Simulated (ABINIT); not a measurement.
Two runs on LiHF2 (R-3m).

It takes space group R-3m (No. 166, trigonal). The conventional cell has a = 2.934 Å, b = 2.934 Å, c = 13.100 Å, α = 90.00°, β = 90.00°, γ = 120.00°. Nearest to Li lie 6 F at 1.99 Å. H has 2 F at 1.14 Å nearest. Nearest to F lie 1 H at 1.14 Å and 3 Li at 1.99 Å. Farther neighbours and most contacts between anions are not listed.

```xyz
4
Lattice="1.4670 0.8470 4.3667 -1.4670 0.8470 4.3667 0.0000 -1.6939 4.3667" Properties=species:S:1:pos:R:3 pbc="T T T"
Li    0.0000    0.0000    0.0000
H     0.0000    0.0000    6.5500
F     0.0000    0.0000    5.4143
F     0.0000    0.0000    7.6858
```

The cell and positions are those that the Materials Project relaxed with its own functionals (PBE, PBE+U or r2SCAN), kept fixed.

The first (ABINIT, G0W0 on LDA, norm-conserving files, 4×4×4 mesh, 22 bands, screening to 87.1 eV, Godby-Needs plasmon pole) moved the gap on the mesh from 8.10 eV to 13.27 eV.

**Question.** What gap does the second give (ABINIT, self-consistent COHSEX on LDA, norm-conserving files, 4×4×4 mesh, 22 bands, screening to 87.1 eV, static, carried to self-consistency)?

15.57 eV, that is +2.30 eV from the first. The static self-energy lacks the factor Z, and iterating it weakens the screening, so it overshoots.

In the updated screening the q = 0 part is built from Kohn-Sham bands under a rigid shift, the other q from the quasiparticle levels.

Wall times in the study that this comes from, which may hold more runs than are used here (ABINIT, LDA, LiHF2, 4 atoms, cutoff 36 Ha), all on 4 MPI ranks of Arm Neoverse V2, shared host:

| run | k-mesh | bands | screening cutoff | frequencies | runs | wall time |
| --- | --- | --- | --- | --- | --- | --- |
| SCF | 8×8×8 | – | – | – | 1 | 24 s |
| states at fixed density | 4×4×4 | 26 | – | – | 1 | 5.1 s |
| screening | 4×4×4 | 22 | 3.2 Ha | plasmon pole | 1 | 7 s |
| G0W0 self-energy | 4×4×4 | 22 | 3.2 Ha | plasmon pole | 1 | 2.6 s |
| self-consistent COHSEX self-energy, one cycle | 4×4×4 | 22 | 3.2 Ha | – | 4 | 60 to 61 s each |
| screening, one cycle | 4×4×4 | 22 | 3.2 Ha | – | 6 | 2.3 to 6.4 s each |

Each time is that of one step. Some steps read the files of earlier runs, which need not all be listed here.

[Paths, hosts, dates, memory and timing lines, banners, echoed tables and standing remarks are left out of the program output.]

[Logs are printed without paths, hosts, clocks, repeated set-up lines and the standing remarks that a program may print on its own settings, such as how far it seeks lower states.]

[Runs of the session that timed out or met a known fault of the program may be left out.]

[Hosts, paths, dates, database ids (printed as entryN), source tags and the programs' standing remarks are cut or masked in the printed files.]

[G0W0 gaps are taken among the corrected bands and points alone; a level outside them can change the order at an edge.]

[Where the unnamed code stands beside ABINIT at settings called matched, ABINIT's density can come from a denser mesh and the files from another edition; pairs whose starting gaps differed by over 0.03 eV were left out, so agreement reads better than it is.]
